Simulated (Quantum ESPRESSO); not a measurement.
# The (001) face of hcp Ti (6-atom slab): surface electronic structure, part 3 of 4

How far below the vacuum do the levels of the (001) face of hcp Ti (6-atom slab) lie, and where along the normal do they sit?

Quantum ESPRESSO 7.5; DFT, PBEsol, plane waves, ultrasoft GBRV pseudopotentials, scalar-relativistic.

So far. Step 2 (The crystal that the slab is cut from): The run ends at a pressure of -5.78 GPa.

## (4) Self-consistent run

The self-consistent run comes first.

Contents of scf.in:

```
&control
  calculation = 'scf'
  prefix = 'pes'
  outdir = './tmp'
  pseudo_dir = './pp'
  tprnfor = .true.
/
&system
  ibrav = 0
  nat = 6
  ntyp = 1
  ecutwfc = 40.0
  ecutrho = 200.0
  occupations = 'smearing'
  nbnd = 44
  smearing = 'fd'
  degauss = 0.00367
/
&electrons
  conv_thr = 3.6e-08
  mixing_beta = 0.3
  electron_maxstep = 120
  mixing_mode = 'local-TF'
/
ATOMIC_SPECIES
Ti 47.8670 ti_pbesol_v1.4.uspp.F.UPF
CELL_PARAMETERS angstrom
 2.949999950 0.000000000 0.000000000
 -1.474999970 2.554773710 0.000000000
 0.000000000 0.000000000 25.699998360
ATOMIC_POSITIONS crystal
Ti 0.333333330 0.666666670 0.717740040
Ti 0.666666670 0.333333330 0.635424870
Ti 0.333333330 0.666666670 0.545525290
Ti 0.666666670 0.333333330 0.454474710
Ti 0.333333330 0.666666670 0.364575130
Ti 0.666666670 0.333333330 0.282259960
K_POINTS automatic
18 18 1 0 0 0
```

Command:

```console
> OMP_NUM_THREADS=1 mpirun -n 4 pw.x -nk 4 -in scf.in > scf.out
```

Output:

```text
[banner, memory and clock lines left out]
Program PWSCF v.7.5 starts

          URL

     Message from routine setup:
     using ibrav=0 with symmetry is DISCOURAGED, use correct ibrav instead

     G-vector sticks info

     bravais-lattice index     =            0
     lattice parameter (alat)  =       5.5747  a.u.
     unit-cell volume          =    1307.0859 (a.u.)^3
     number of atoms/cell      =            6
     number of atomic types    =            1
     number of electrons       =        72.00
     number of Kohn-Sham states=           44
     kinetic-energy cutoff     =      40.0000  Ry
     charge density cutoff     =     200.0000  Ry
     scf convergence threshold =      3.6E-08
     mixing beta               =       0.3000
     number of iterations used =            8  local-TF  mixing
     Exchange-correlation= SLA  PW   PSX  PSC
                           (   1   4  10   8   0   0   0)

     celldm(1)=   5.574692  celldm(2)=   0.000000  celldm(3)=   0.000000
     celldm(4)=   0.000000  celldm(5)=   0.000000  celldm(6)=   0.000000

     crystal axes: (cart. coord. in units of alat)
               a(1) = (   1.000000   0.000000   0.000000 )
               a(2) = (  -0.500000   0.866025   0.000000 )
               a(3) = (   0.000000   0.000000   8.711864 )

     reciprocal axes: (cart. coord. in units 2 pi/alat)
               b(1) = (  1.000000  0.577351 -0.000000 )
               b(2) = (  0.000000  1.154701  0.000000 )
               b(3) = (  0.000000 -0.000000  0.114786 )

     PseudoPot. # 1 for Ti read from file:
     ./pp/ti_pbesol_v1.4.uspp.F.UPF
     Pseudo is Ultrasoft + core correction, Zval = 12.0
     Generated by new atomic code, or converted to UPF format
     Using radial grid of  851 points,  6 beta functions with:
                l(1) =   0
                l(2) =   0
                l(3) =   1
                l(4) =   1
                l(5) =   2
                l(6) =   2
     Q(r) pseudized with  6 coefficients,  rinner =    1.000   1.000   1.000
                                                       1.000   1.000

     atomic species   valence    mass     pseudopotential
     Ti               12.00    47.86700     Ti( 1.00)

     12 Sym. Ops., with inversion, found

   Cartesian axes

     site n.     atom                  positions (alat units)
         1        Ti     tau(   1) = (  -0.0000000   0.5773500   6.2528536  )
         2        Ti     tau(   2) = (   0.5000000   0.2886750   5.5357350  )
         3        Ti     tau(   3) = (  -0.0000000   0.5773500   4.7525421  )
         4        Ti     tau(   4) = (   0.5000000   0.2886750   3.9593219  )
         5        Ti     tau(   5) = (  -0.0000000   0.5773500   3.1761289  )
         6        Ti     tau(   6) = (   0.5000000   0.2886750   2.4590104  )

     number of k points=    37  Fermi-Dirac smearing, width (Ry)=  0.0037
                       cart. coord. in units 2pi/alat
        k(    1) = (   0.0000000   0.0000000   0.0000000), wk =   0.0061728
        k(    2) = (   0.0000000   0.0641501   0.0000000), wk =   0.0370370
        k(    3) = (   0.0000000   0.1283001   0.0000000), wk =   0.0370370
        k(    4) = (   0.0000000   0.1924502   0.0000000), wk =   0.0370370
        k(    5) = (   0.0000000   0.2566002   0.0000000), wk =   0.0370370
        k(    6) = (   0.0000000   0.3207503   0.0000000), wk =   0.0370370
        k(    7) = (   0.0000000   0.3849004   0.0000000), wk =   0.0370370
        k(    8) = (   0.0000000   0.4490504   0.0000000), wk =   0.0370370
        k(    9) = (   0.0000000   0.5132005   0.0000000), wk =   0.0370370
        k(   10) = (   0.0000000  -0.5773505   0.0000000), wk =   0.0185185
        k(   11) = (   0.0555556   0.0962251   0.0000000), wk =   0.0370370
        k(   12) = (   0.0555556   0.1603751   0.0000000), wk =   0.0740741
        k(   13) = (   0.0555556   0.2245252   0.0000000), wk =   0.0740741
        k(   14) = (   0.0555556   0.2886753   0.0000000), wk =   0.0740741
        k(   15) = (   0.0555556   0.3528253   0.0000000), wk =   0.0740741
        k(   16) = (   0.0555556   0.4169754   0.0000000), wk =   0.0740741
[...]
k(   30) = (   0.1666667   0.5452755   0.0000000), wk =   0.0740741
        k(   31) = (   0.2222222   0.3849004   0.0000000), wk =   0.0370370
        k(   32) = (   0.2222222   0.4490504   0.0000000), wk =   0.0740741
        k(   33) = (   0.2222222   0.5132005   0.0000000), wk =   0.0740741
        k(   34) = (   0.2222222   0.5773505   0.0000000), wk =   0.0370370
        k(   35) = (   0.2777778   0.4811254   0.0000000), wk =   0.0370370
        k(   36) = (   0.2777778   0.5452755   0.0000000), wk =   0.0740741
        k(   37) = (   0.3333333   0.5773505   0.0000000), wk =   0.0123457

     Dense  grid:    62655 G-vectors     FFT dimensions: (  25,  25, 225)

     Smooth grid:    44787 G-vectors     FFT dimensions: (  24,  24, 200)

     Check: negative core charge=   -0.000005

     Initial potential from superposition of free atoms

     starting charge      65.9997, renormalised to      72.0000

     negative rho (up, down):  7.699E-03 0.000E+00
     Starting wfcs are   60 randomized atomic wfcs

     per-process dynamical memory:    83.4 Mb

     Self-consistent Calculation

     iteration #  1     ecut=    40.00 Ry     beta= 0.30
     Davidson diagonalization with overlap
     ethr =  1.00E-02,  avg # of iterations =  5.1

     negative rho (up, down):  8.644E-03 0.000E+00

     total energy              =    -715.34641210 Ry
     estimated scf accuracy    <       3.85443803 Ry

     iteration #  2     ecut=    40.00 Ry     beta= 0.30
     Davidson diagonalization with overlap
     ethr =  5.35E-03,  avg # of iterations =  1.5

     negative rho (up, down):  1.880E-02 0.000E+00

     total energy              =    -714.13586410 Ry
     estimated scf accuracy    <       2.13107946 Ry

     iteration #  3     ecut=    40.00 Ry     beta= 0.30
     Davidson diagonalization with overlap
     ethr =  2.96E-03,  avg # of iterations =  3.1

     negative rho (up, down):  1.541E-02 0.000E+00

     total energy              =    -714.68863988 Ry
     estimated scf accuracy    <       0.15857830 Ry

     iteration #  4     ecut=    40.00 Ry     beta= 0.30
     Davidson diagonalization with overlap
     ethr =  2.20E-04,  avg # of iterations =  4.5

     negative rho (up, down):  1.632E-02 0.000E+00

     total energy              =    -714.71748115 Ry
     estimated scf accuracy    <       0.02990998 Ry

     iteration #  5     ecut=    40.00 Ry     beta= 0.30
     Davidson diagonalization with overlap
[...]
iteration # 12     ecut=    40.00 Ry     beta= 0.30
     Davidson diagonalization with overlap
     ethr =  4.39E-07,  avg # of iterations =  4.3

     negative rho (up, down):  3.076E-03 0.000E+00

     total energy              =    -714.72391374 Ry
     estimated scf accuracy    <       0.00008298 Ry

     iteration # 13     ecut=    40.00 Ry     beta= 0.30
     Davidson diagonalization with overlap
     ethr =  1.15E-07,  avg # of iterations =  2.1

     negative rho (up, down):  2.912E-03 0.000E+00

     total energy              =    -714.72390406 Ry
     estimated scf accuracy    <       0.00003759 Ry

     iteration # 14     ecut=    40.00 Ry     beta= 0.30
     Davidson diagonalization with overlap
     ethr =  5.22E-08,  avg # of iterations =  3.9

     negative rho (up, down):  2.861E-03 0.000E+00

     total energy              =    -714.72391192 Ry
     estimated scf accuracy    <       0.00000301 Ry

     iteration # 15     ecut=    40.00 Ry     beta= 0.30
     Davidson diagonalization with overlap
     ethr =  4.18E-09,  avg # of iterations =  4.7

     negative rho (up, down):  2.841E-03 0.000E+00

     total energy              =    -714.72391252 Ry
     estimated scf accuracy    <       0.00000104 Ry

     iteration # 16     ecut=    40.00 Ry     beta= 0.30
     Davidson diagonalization with overlap
     ethr =  1.45E-09,  avg # of iterations =  3.1

     negative rho (up, down):  2.822E-03 0.000E+00

     total energy              =    -714.72391264 Ry
     estimated scf accuracy    <       0.00000028 Ry

     iteration # 17     ecut=    40.00 Ry     beta= 0.30
     Davidson diagonalization with overlap
     ethr =  3.82E-10,  avg # of iterations =  3.6

     negative rho (up, down):  2.816E-03 0.000E+00

     End of self-consistent calculation

          k = 0.0000 0.0000 0.0000 (  5641 PWs)   bands (ev):

   -51.4301 -51.4293 -51.3691 -51.3069 -51.1623 -51.1595 -28.1073 -28.0607
   -27.9195 -27.6768 -27.4964 -27.4964 -27.4961 -27.4961 -27.4327 -27.4327
   -27.3861 -27.3861 -27.3849 -27.3302 -27.2737 -27.2737 -27.2717 -27.2717
    -0.7999  -0.2712   0.5473   1.4391   2.1099   2.4400   5.0117   5.0204
     5.5186   5.6613   5.7534   5.7535   5.7667   5.7668   5.8630   5.8637
     5.8642   5.8644   6.0236   6.1456

          k = 0.0000 0.0642 0.0000 (  5629 PWs)   bands (ev):

   -51.4275 -51.4267 -51.3666 -51.3051 -51.1608 -51.1580 -28.1012 -28.0564
   -27.9185 -27.6813 -27.5155 -27.5117 -27.5003 -27.5000 -27.4451 -27.4367
   -27.4133 -27.3889 -27.3671 -27.3296 -27.2848 -27.2838 -27.2761 -27.2740
    -0.7146  -0.1882   0.6266   1.5157   2.1844   2.5102   4.9726   4.9843
     5.4596   5.5136   5.6654   5.7437   5.7521   5.7932   5.8211   5.8932
     5.9079   5.9277   6.0219   6.1915

          k = 0.0000 0.1283 0.0000 (  5635 PWs)   bands (ev):

   -51.4199 -51.4192 -51.3591 -51.2999 -51.1564 -51.1539 -28.0834 -28.0442
   -27.9161 -27.6965 -27.5661 -27.5529 -27.5116 -27.5112 -27.4802 -27.4553
   -27.4481 -27.3970 -27.3582 -27.3310 -27.3164 -27.3145 -27.2830 -27.2805
    -0.4636   0.0550   0.8571   1.7364   2.3983   2.7097   4.8038   4.8901
     5.2320   5.3617   5.3887   5.5668   5.6300   5.9014   5.9050   5.9570
     5.9686   5.9939   6.0892   6.1058

          k = 0.0000 0.1925 0.0000 (  5628 PWs)   bands (ev):

   -51.4082 -51.4077 -51.3474 -51.2919 -51.1498 -51.1477 -28.0559 -28.0263
[...]
6.0710   6.1113   6.1644   6.1810

          k = 0.0000 0.2566 0.0000 (  5624 PWs)   bands (ev):

[...]
6.1091   6.1132   6.1720   6.2125

          k = 0.0000 0.3208 0.0000 (  5594 PWs)   bands (ev):

[...]
6.0001   6.0935   6.1204   6.2278

          k = 0.0000 0.3849 0.0000 (  5578 PWs)   bands (ev):

[...]
6.0296   6.0540   6.1662   6.2599

          k = 0.0000 0.4491 0.0000 (  5572 PWs)   bands (ev):

[...]
6.0443   6.2924   6.3175   6.3574

          k = 0.0000 0.5132 0.0000 (  5566 PWs)   bands (ev):

[...]
6.2798   6.4149   6.4997   6.5050

          k = 0.0000-0.5774 0.0000 (  5604 PWs)   bands (ev):

[...]
6.3695   6.4630   6.6101   6.8937

          k = 0.0556 0.0962 0.0000 (  5627 PWs)   bands (ev):

[...]
5.9668   6.0140   6.0240   6.1394

          k = 0.0556 0.1604 0.0000 (  5635 PWs)   bands (ev):

[...]
6.0706   6.0819   6.1181   6.1783

          k = 0.0556 0.2245 0.0000 (  5614 PWs)   bands (ev):

[...]
6.1249   6.1631   6.2228   6.2349

          k = 0.0556 0.2887 0.0000 (  5609 PWs)   bands (ev):

[...]
6.1068   6.1449   6.1745   6.2216

          k = 0.0556 0.3528 0.0000 (  5577 PWs)   bands (ev):

[...]
6.0659   6.0926   6.1280   6.2069

          k = 0.0556 0.4170 0.0000 (  5568 PWs)   bands (ev):

[...]
5.9988   6.1221   6.2073   6.2527

          k = 0.0556 0.4811 0.0000 (  5566 PWs)   bands (ev):

[...]
k = 0.1667 0.5453 0.0000 (  5560 PWs)   bands (ev):

[...]
5.7553   6.0231   6.0696   6.5671

          k = 0.2222 0.3849 0.0000 (  5564 PWs)   bands (ev):

[...]
5.8265   6.0116   6.0876   6.2339

          k = 0.2222 0.4491 0.0000 (  5556 PWs)   bands (ev):

[...]
5.6779   5.8747   5.9259   6.4040

          k = 0.2222 0.5132 0.0000 (  5574 PWs)   bands (ev):

[...]
5.5950   5.7869   5.8169   6.5743

          k = 0.2222 0.5774 0.0000 (  5546 PWs)   bands (ev):

[...]
5.5018   5.7879   5.7966   6.6452

          k = 0.2778 0.4811 0.0000 (  5580 PWs)   bands (ev):

[...]
5.5110   5.7093   5.7607   6.5670

          k = 0.2778 0.5453 0.0000 (  5562 PWs)   bands (ev):

[...]
-27.6503 -27.6346 -27.5394 -27.5247 -27.4518 -27.4456 -27.3945 -27.3881
     3.4531   3.4563   3.5504   3.6688   3.6961   3.8391   3.9157   4.0275
     4.1165   4.4248   4.5274   4.9949   5.0632   5.2777   5.3000   5.3855
     5.4131   5.5946   5.6378   6.6856

          k = 0.3333 0.5774 0.0000 (  5586 PWs)   bands (ev):

   -51.3307 -51.3307 -51.2533 -51.2533 -51.1078 -51.1078 -27.9346 -27.9346
   -27.9080 -27.9080 -27.8562 -27.8513 -27.8075 -27.8075 -27.7776 -27.6828
   -27.6466 -27.6466 -27.5442 -27.5331 -27.4545 -27.4545 -27.3918 -27.3918
     3.4797   3.5493   3.7667   3.8044   3.8044   3.9142   3.9466   3.9466
     3.9493   4.4099   4.4099   5.0843   5.0843   5.3071   5.3071   5.3168
     5.3222   5.5271   5.5271   6.7318

     the Fermi energy is     5.1977 ev

!    total energy              =    -714.72391267 Ry
     estimated scf accuracy    <       0.00000002 Ry
     smearing contrib. (-TS)   =      -0.00508156 Ry
     internal energy E=F+TS    =    -714.71883111 Ry

     The total energy is F=E-TS. E is the sum of the following terms:
     one-electron contribution =   -4693.62072819 Ry
     hartree contribution      =    2349.08214624 Ry
     xc contribution           =    -107.10401893 Ry
     ewald contribution        =    1736.92376976 Ry

     convergence has been achieved in  17 iterations

     negative rho (up, down):  2.816E-03 0.000E+00

     Forces acting on atoms (cartesian axes, Ry/au):

     atom    1 type  1   force =    -0.00000000    0.00000000   -0.00042234
     atom    2 type  1   force =    -0.00000000   -0.00000000    0.00043589
     atom    3 type  1   force =     0.00000000    0.00000000   -0.01239499
     atom    4 type  1   force =     0.00000000    0.00000000    0.01239499
     atom    5 type  1   force =     0.00000000   -0.00000000   -0.00043589
     atom    6 type  1   force =     0.00000000    0.00000000    0.00042234

     Total force =     0.017550     Total SCF correction =     0.000250

     XML data file, charge density, pseudopotentials, collected wavefunctions

                                        0.00s GPU  (     889 calls)
```

Elapsed: 75 s, on 4 MPI ranks of Intel Xeon Platinum 8488C (Sapphire Rapids), shared host; 5 min of CPU time.

Numbers from this step:

- free energy: -9724.3142 eV
- Fermi energy: 5.198 eV

## (5) Planar potential and vacuum level

pp.x writes the bare plus Hartree potential and average.x takes its planar mean, whose flat part in the vacuum is the vacuum level.

Contents of pp.in:

```
&inputpp
  prefix = 'pes'
  outdir = './tmp'
  filplot = 'v.dat'
  plot_num = 11
/
```

Contents of average.in:

```
1
v.dat
1.0
400
3
3.779
```

Command:

```console
> OMP_NUM_THREADS=1 pp.x -in pp.in > pp.out
> OMP_NUM_THREADS=1 average.x < average.in > average.out
```

Output:

```text
[banner, memory and clock lines left out]
Program POST-PROC v.7.5 starts

          URL

     ./tmp/pes.save/

     IMPORTANT: XC functional enforced from input :
     Exchange-correlation= PBESOL
                           (   1   4  10   8   0   0   0)
     Any further DFT definition will be discarded
     Please, verify this is what you really want

     G-vector sticks info

     Check: negative core charge=   -0.000005

     negative rho (up, down):  2.816E-03 0.000E+00

     Calling punch_plot, plot_num =  11
     Writing data to file  v.dat
     Message from routine chdens:
     namelist plot not found or invalid, exiting
```

Run time: 2.5 s. Hardware: 1 MPI rank.

Numbers from this step:

| Quantity | Value |
| --- | --- |
| work function, upper face | 4.465 eV |
| work function, lower face | 4.465 eV |

From the Fermi level. Table of planar mean, electrostatic potential by z:

```tsv
z (Å)	planar mean, electrostatic potential (eV)
0.0	4.47
0.5	4.47
1.0	4.46
1.5	4.46
2.0	4.46
2.5	4.46
3.0	4.46
3.5	4.45
4.0	4.42
4.5	4.34
5.0	4.08
5.5	3.34
6.0	1.34
6.5	-4.15
7.0	-16.7
7.5	-16.5
8.0	-4.06
8.5	-2.42
9.0	-13.3
9.5	-18.5
10.0	-6.33
10.5	-0.517
11.0	-5.17
11.5	-17.8
12.0	-14.7
12.5	-2.61
13.0	-0.741
13.5	-9.21
14.0	-19.3
14.5	-10.3
15.0	-1.04
15.5	-2.49
16.0	-14.5
16.5	-17.9
17.0	-5.49
17.5	-1.89
18.0	-11.3
18.5	-19.4
19.0	-8.82
19.5	-0.178
20.0	2.76
20.5	3.88
21.0	4.27
21.5	4.40
22.0	4.44
22.5	4.46
23.0	4.46
23.5	4.46
24.0	4.46
24.5	4.47
25.0	4.47
25.5	4.47
```

[end of part 3 of 4]

[Logs are printed without paths, hosts, clocks, repeated set-up lines and the standing remarks that a program may print on its own settings, such as how far it seeks lower states.]

[Hosts, paths, dates, database ids (printed as entryN), source tags and the programs' standing remarks are cut or masked in the printed files.]

[Maps of the electrostatic potential energy from the unnamed code leave out the sawtooth potential of an applied field or a dipole correction, so their vacuum need not be flat; work functions include it.]
